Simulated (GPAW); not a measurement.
# Optical spectrum of Ga2O3, level by level

Aim: to see which settings the spectrum of Ga2O3 depends on, and what each costs.

Program: GPAW 26.7.0. Level of theory: DFT, PBE, plane-wave PAW (GPAW data sets), scalar-relativistic, RPA, optical limit. Results are calculated unless marked as measured.

**1. Starting point**

The structure is monoclinic, space group C2/m (No. 12). Conventional cell: a = 12.214 Å, b = 3.037 Å, c = 5.798 Å, α = 90.00°, β = 103.83°, γ = 90.00°. Nearest to Ga lie 6 O at 1.94 to 2.07 Å. Ga has 4 O at 1.83 to 1.86 Å nearest. Nearest to O lie 3 Ga at 1.83 to 1.94 Å. O has 4 Ga at 1.86 to 2.07 Å nearest. O has 3 Ga at 1.83 to 1.94 Å nearest. Farther neighbours and most contacts between anions are not listed.

**2. Ground state**

The self-consistent density comes first; it also tells whether there is a gap, which decides the occupations and the need for a Drude term.

This step: DFT, PBE, plane-wave PAW (GPAW data sets), scalar-relativistic, ground state (GPAW 26.7.0).

Contents of gs.py:

```python
from ase import Atoms
from ase.dft.bandgap import bandgap
from gpaw import GPAW, PW, FermiDirac

atoms = Atoms(['Ga', 'Ga', 'Ga', 'Ga', 'O', 'O', 'O', 'O', 'O', 'O'],
              cell=[[6.107000000000, -1.518550000000, 0.000000000000],
                    [6.107000000000, 1.518550000000, 0.000000000000],
                    [-1.385988895900, 0.000000000000, 5.630008738000]],
              scaled_positions=[[0.341340000000, 0.341340000000, 0.685980000000],
                                [0.658660000000, 0.658660000000, 0.314020000000],
                                [0.909500000000, 0.909500000000, 0.205400000000],
                                [0.090500000000, 0.090500000000, 0.794600000000],
                                [0.504100000000, 0.504100000000, 0.743400000000],
                                [0.495900000000, 0.495900000000, 0.256600000000],
                                [0.826700000000, 0.826700000000, 0.436800000000],
                                [0.173300000000, 0.173300000000, 0.563200000000],
                                [0.835500000000, 0.835500000000, 0.890200000000],
                                [0.164500000000, 0.164500000000, 0.109800000000]],
              pbc=[True, True, True])
atoms.calc = GPAW(mode=PW(550), xc='PBE', kpts={'size': (8, 8, 4), 'gamma': True},
                  occupations=FermiDirac(0.05), maxiter=150, txt='gs.txt')
print('energy (eV)', atoms.get_potential_energy())
print('Fermi level (eV)', atoms.calc.get_fermi_level())
print('valence electrons', atoms.calc.get_number_of_electrons())
print('gap (eV)', bandgap(atoms.calc, output=None)[0])
print('direct gap (eV)', bandgap(atoms.calc, direct=True, output=None)[0])
atoms.calc.write('gs.gpw')
```

On the command line:

```console
$ OMP_NUM_THREADS=1 python gs.py
```

Numbers of over 12 decimals in the logs are rounded to 6 here.

What it wrote:

```text
__  _  _
 | _ |_)|_||  |
 |__||  | ||/\| - 26.7.0

Versions:
  Python: 3.12.14
  ASE:    3.29.0
  Numpy:  2.5.5
  Scipy:  1.18.1
  Libxc:  7.0.0

Input parameters:
  mode=PW(ecut=550.0),
  kpts=MonkhorstPack(size=(8, 8, 4), gamma=True),
  maxiter=150,
  occupations=Occupations(name='fermi-dirac', width=0.05, fixmagmom=False),
  xc=XC(name='PBE')

Diagonalizing LCAO Hamiltonian
Converting LCAO to pw mode

[...]
|         31 |        14.509 |     0.000 |
|         32 |        16.313 |     0.000 |

Gap: 2.418 eV
Transition (v -> c):
  (s=0, k=77, n=23, [0.50, 0.50, 0.50]) -> (s=0, k=0, n=24, [0.00, 0.00, 0.00])
Direct/indirect transitions are different
Direct gap: 2.448 eV
Transition at: (s=0, k=0, n=23, [0.00, 0.00, 0.00])

--- standard output ---
energy (eV) -59.227774
Fermi level (eV) 6.435715
valence electrons 48.0
gap (eV) 2.418350
direct gap (eV) 2.447973
[key lines of the parts left out:]
Converged in 10 steps
Free energy:     -59.227774
dipole moment: (-0.000310, 0.000000, -0.000161)  # |e|*Ang
```

Run time: 4.2 min. Hardware: 1 thread of Arm Neoverse V1, shared host; peak memory 0.38 GiB.

This step gave:

```
energy                 : -59.2278 eV
Fermi energy           : 6.436 eV
gap on the k-mesh      : 2.418 eV
direct gap on the mesh : 2.448 eV
electrons              : 48
```

There is a gap, 2.42 eV on this mesh (points off the mesh can give less), so no carriers' term is needed.

**3. Bands for the response**

At the fixed density, many empty bands are solved on the mesh of the response, since the spectrum sums over them.

This step: DFT, PBE, plane-wave PAW (GPAW data sets), scalar-relativistic, bands at fixed density (GPAW 26.7.0).

Contents of nscf.py:

```python
from ase.dft.bandgap import bandgap
from gpaw import GPAW, FermiDirac

calc = GPAW('gs.gpw').fixed_density(kpts={'size': (9, 9, 5), 'gamma': True}, nbands=69, convergence={'bands': 63},
                                    occupations=FermiDirac(0.001), txt='nscf.txt')
print('gap (eV)', bandgap(calc, output=None)[0])
print('direct gap (eV)', bandgap(calc, direct=True, output=None)[0])
print('top band over the Fermi level (eV)', min(calc.get_eigenvalues(kpt=k)[62] for k in range(len(calc.get_ibz_k_points()))) - calc.get_fermi_level())
calc.write('full.gpw', mode='all')
```

On the command line:

```console
$ OMP_NUM_THREADS=1 python nscf.py
```

What it wrote:

```text
Diagonalizing LCAO Hamiltonian
Converting LCAO to pw mode
convergence criteria:
- Maximum integral of absolute [eigenst]ate change: 4e-08 eV^2 / valence electron
maximum number of iterations: 150

SCF iterations
|iter     |      energy | eigst |  dens |
|iter:   1||             | +3.04 |       |
|iter:   2||             | +1.78 |       |
|iter:   3||             | +0.56 |       |
[...]
|iter:  14||             | -6.78 |       |
|iter:  15||             | -7.16 |       |
|iter:  16||             | -7.49c|       |
SCF steps: 16
  __  _  _
 | _ |_)|_||  |
 |__||  | ||/\| - 26.7.0

Versions:
  Python: 3.12.14
  ASE:    3.29.0
  Numpy:  2.5.5
  Scipy:  1.18.1
  Libxc:  7.0.0

Input parameters:
  mode=PW(ecut=550.0),
  convergence={'bands': 63},
  gpts=array([35, 35, 32]),
  kpts=MonkhorstPack(size=(9, 9, 5), gamma=True),
  maxiter=150,
  nbands=69,
  occupations=Occupations(name='fermi-dirac', width=0.001, fixmagmom=False),
  parallel={},
  xc=XC(name='PBE')

--- standard output ---
gap (eV) 2.421117
direct gap (eV) 2.447973
top band over the Fermi level (eV) 23.102223
```

The job ended after 17 min (1 thread; peak memory 0.75 GiB).

Numbers from this step:

| Property | Result |
| --- | --- |
| gap on the k-mesh | 2.421 eV |

**4. Dielectric function, RPA**

Transitions between filled and empty bands, summed over the zone, give the optical response, so mesh, band count and broadening shape it.

The induced potential is part of this response.

This step: DFT, PBE, plane-wave PAW (GPAW data sets), scalar-relativistic, RPA, optical limit (GPAW 26.7.0).

Contents of df.py:

```python
from gpaw.response.df import DielectricFunction

df = DielectricFunction('full.gpw', frequencies={'type': 'nonlinear', 'domega0': 0.03, 'omega2': 8},
                        ecut=50,
                        eta=0.12,
                        nbands=63,
                        txt='df.txt')
for direction in ['x', 'y', 'z']:
    df.get_dielectric_function(xc='RPA', direction=direction, filename=f'df_{direction}.csv')
```

On the command line:

```console
$ OMP_NUM_THREADS=1 python df.py
```

What it wrote:

```text
Using integrator: PointIntegrator
NonLinearFrequencyDescriptor(from 0.000 to 45.517 eV, 453 points)
Nonperiodic BCs:  [False False False]
Using integrator: PointIntegrator
NonLinearFrequencyDescriptor(from 0.000 to 45.517 eV, 453 points)
Nonperiodic BCs:  [False False False]

Calculating chi0 body with:
    Ground state adapter containing:
    Number of spins: 1
    Number of kpoints: 405
    Number of irreducible kpoints: 115
    Number of completely occupied states: 24
    Number of partially occupied states: 24

    Linear response parametrization:
    q_c: [0.0, 0.0, 0.0]
[...]
Calculating chi0 optical extensions with:
    Ground state adapter containing:
    Number of spins: 1
    Number of kpoints: 405
    Number of irreducible kpoints: 115
    Number of completely occupied states: 24
    Number of partially occupied states: 24

    Linear response parametrization:
    Number of frequency points: 453
    Planewave cutoff: 50.0
    Number of bands: 63
    Number of planewaves: 83
    Broadening (eta): 0.12
Integrating chi0 head and wings.

Symmetries of q_c:
    Direct symmetries (Uq -> q): 4
    Indirect symmetries (TUq -> q): 0
In total 4 allowed symmetries.

115 groups of equivalent kpoints. 71.604938% reduction.

Integral kind: spectral function wings
```

Wall time 3.3 min (1 thread); peak memory 0.43 GiB.

This step gave:

| Quantity | Value |
| --- | --- |
| electronic dielectric constant ε∞, mean over x, y and z (by symmetry where fewer were run) | 3.775 |

Sum at mesh points, not converged in k; values under the direct gap are tails of Lorentzian lines. Table of Im ε by photon energy; read off at these points:

| photon energy (eV) | E ∥ x | E ∥ y | E ∥ z |
| --- | --- | --- | --- |
| 0.00 | 0 | 0 | 0 |
| 0.50 | 0.00678 | 0.00571 | 0.00765 |
| 1.00 | 0.0147 | 0.0120 | 0.0169 |
| 1.50 | 0.0261 | 0.0200 | 0.0314 |
| 2.00 | 0.0493 | 0.0315 | 0.0702 |
| 2.50 | 0.185 | 0.0532 | 0.445 |
| 3.00 | 0.466 | 0.151 | 0.470 |
| 3.50 | 1.19 | 0.568 | 0.856 |
| 3.89 | 1.33 | 0.904 | 1.26 |
| 4.00 | 1.22 | 0.865 | 1.14 |
| 4.50 | 1.08 | 1.16 | 1.48 |
| 5.00 | 1.63 | 1.67 | 1.53 |
| 5.12 | 1.70 | 1.70 | 1.47 |
| 5.50 | 1.44 | 1.72 | 1.51 |
| 6.00 | 1.71 | 1.89 | 1.74 |
| 6.50 | 2.05 | 2.25 | 2.16 |
| 6.93 | 2.79 | 2.29 | 3.12 |
| 7.00 | 2.73 | 2.34 | 3.14 |
| 7.44 | 2.95 | 2.63 | 4.44 |
| 7.50 | 2.89 | 2.67 | 4.52 |
| 8.00 | 2.71 | 3.18 | 3.52 |
| 8.50 | 3.15 | 3.45 | 2.97 |
| 8.89 | 3.30 | 3.93 | 3.05 |
| 9.00 | 3.25 | 3.96 | 3.03 |
| 9.50 | 3.23 | 4.30 | 3.27 |
| 10.00 | 3.14 | 4.36 | 3.21 |
| 10.50 | 3.04 | 5.04 | 3.06 |
| 11.00 | 2.82 | 3.72 | 2.47 |
| 11.50 | 2.60 | 2.90 | 2.59 |
| 12.00 | 2.41 | 2.84 | 2.47 |
| 12.50 | 2.57 | 3.37 | 2.56 |
| 13.00 | 2.53 | 2.91 | 2.57 |
| 13.50 | 2.55 | 2.74 | 2.71 |

The Im ε (E ∥ x) has its highest peak at 8.89 eV. 

**5. ALDA kernel with scissors of 2 eV**

The adiabatic LDA kernel adds short-range exchange and correlation to the response; in crystals it binds no excitons.

This step: DFT, PBE, plane-wave PAW (GPAW data sets), scalar-relativistic, linear-response TDDFT with the ALDA kernel, optical limit (GPAW 26.7.0).

df.py: that of step 4 with these lines changed.

```diff
@@ -6,4 +6,5 @@
                         nbands=63,
+                        eshift=2,
                         txt='df.txt')
 for direction in ['x', 'y', 'z']:
-    df.get_dielectric_function(xc='RPA', direction=direction, filename=f'df_{direction}.csv')
+    df.get_dielectric_function(xc='ALDA', direction=direction, filename=f'df_{direction}.csv')
```

On the command line:

```console
$ OMP_NUM_THREADS=1 python df.py
```

What it wrote:

```text
Using integrator: PointIntegrator
NonLinearFrequencyDescriptor(from 0.000 to 45.517 eV, 453 points)
Nonperiodic BCs:  [False False False]
Using integrator: PointIntegrator
NonLinearFrequencyDescriptor(from 0.000 to 45.517 eV, 453 points)
Nonperiodic BCs:  [False False False]

Calculating chi0 body with:
    Ground state adapter containing:
    Number of spins: 1
    Number of kpoints: 405
    Number of irreducible kpoints: 115
    Number of completely occupied states: 24
    Number of partially occupied states: 24

    Linear response parametrization:
    q_c: [0.0, 0.0, 0.0]
[...]
Calculating chi0 optical extensions with:
    Ground state adapter containing:
    Number of spins: 1
    Number of kpoints: 405
    Number of irreducible kpoints: 115
    Number of completely occupied states: 24
    Number of partially occupied states: 24

    Linear response parametrization:
    Number of frequency points: 453
    Planewave cutoff: 50.0
    Number of bands: 63
    Number of planewaves: 83
    Broadening (eta): 0.12
Integrating chi0 head and wings.

Symmetries of q_c:
    Direct symmetries (Uq -> q): 4
    Indirect symmetries (TUq -> q): 0
In total 4 allowed symmetries.

115 groups of equivalent kpoints. 71.604938% reduction.

Integral kind: spectral function wings
```

The job ended after 3.6 min (1 thread; peak memory 0.88 GiB).

Numbers from this step:

- electronic dielectric constant ε∞, mean over x, y and z (by symmetry where fewer were run): 3.286

The runs together, line E ∥ x. Table of Im ε, E ∥ x by photon energy; read off at these points:

| photon energy (eV) | base run | ALDA kernel with scissors of 2 eV |
| --- | --- | --- |
| 0.00 | 0 | 0 |
| 0.50 | 0.00678 | 0.00262 |
| 1.00 | 0.0147 | 0.00537 |
| 1.50 | 0.0261 | 0.00844 |
| 2.00 | 0.0493 | 0.0121 |
| 2.50 | 0.185 | 0.0166 |
| 3.00 | 0.466 | 0.0230 |
| 3.50 | 1.19 | 0.0332 |
| 3.89 | 1.33 | 0.0483 |
| 4.00 | 1.22 | 0.0555 |
| 4.50 | 1.08 | 0.192 |
| 5.00 | 1.63 | 0.472 |
| 5.12 | 1.70 | 0.611 |
| 5.50 | 1.44 | 1.18 |
| 6.00 | 1.71 | 1.23 |
| 6.50 | 2.05 | 1.08 |
| 6.93 | 2.79 | 1.49 |
| 7.00 | 2.73 | 1.63 |
| 7.44 | 2.95 | 1.41 |
| 7.50 | 2.89 | 1.43 |
| 8.00 | 2.71 | 1.71 |
| 8.50 | 3.15 | 2.06 |
| 8.89 | 3.30 | 2.76 |
| 9.00 | 3.25 | 2.72 |
| 9.50 | 3.23 | 2.87 |
| 10.00 | 3.14 | 2.75 |
| 10.50 | 3.04 | 3.22 |
| 11.00 | 2.82 | 3.39 |
| 11.33 | 2.66 | 3.44 |
| 11.50 | 2.60 | 3.39 |
| 12.00 | 2.41 | 3.25 |
| 12.50 | 2.57 | 3.15 |
| 13.00 | 2.53 | 2.93 |
| 13.50 | 2.55 | 2.66 |

ε∞ goes from 3.78 to 3.29, at about the same cost with the bands' step included (this step alone took 3.6 min, against 3.3 min). Kernel and scissors change together here, so their effects are mixed.

**6. What came out**

```json
{
  "electronic dielectric constant ε∞, mean over x, y and z (by symmetry where fewer were run) (RPA)": "3.78"
}
```

ε∞ moves in “ALDA kernel with scissors of 2 eV” (-13 %). On the mesh the gap is 2.42 eV and the least direct gap 2.45 eV. In the base spectrum excitons and phonon-assisted transitions are missing; PBE gaps are as a rule too small, which pulls the onset down and ε∞ up. In this version of GPAW the matrix elements of the optical limit are incomplete, which can lower ε − 1 by up to a tenth where first-row anions or d states rule, and shift it by more in d metals. In the base run the sum runs over mesh points 0.24 Å⁻¹ apart with no interpolation, so peaks are partly noise of the mesh and static values carry its error.

[Machine, clock and banner lines and Python warnings are left out of the logs.]

[Logs are printed without paths, hosts, clocks, repeated set-up lines and the standing remarks that a program may print on its own settings, such as how far it seeks lower states.]

[Hosts, paths, dates, database ids (printed as entryN), source tags and the programs' standing remarks are cut or masked in the printed files.]
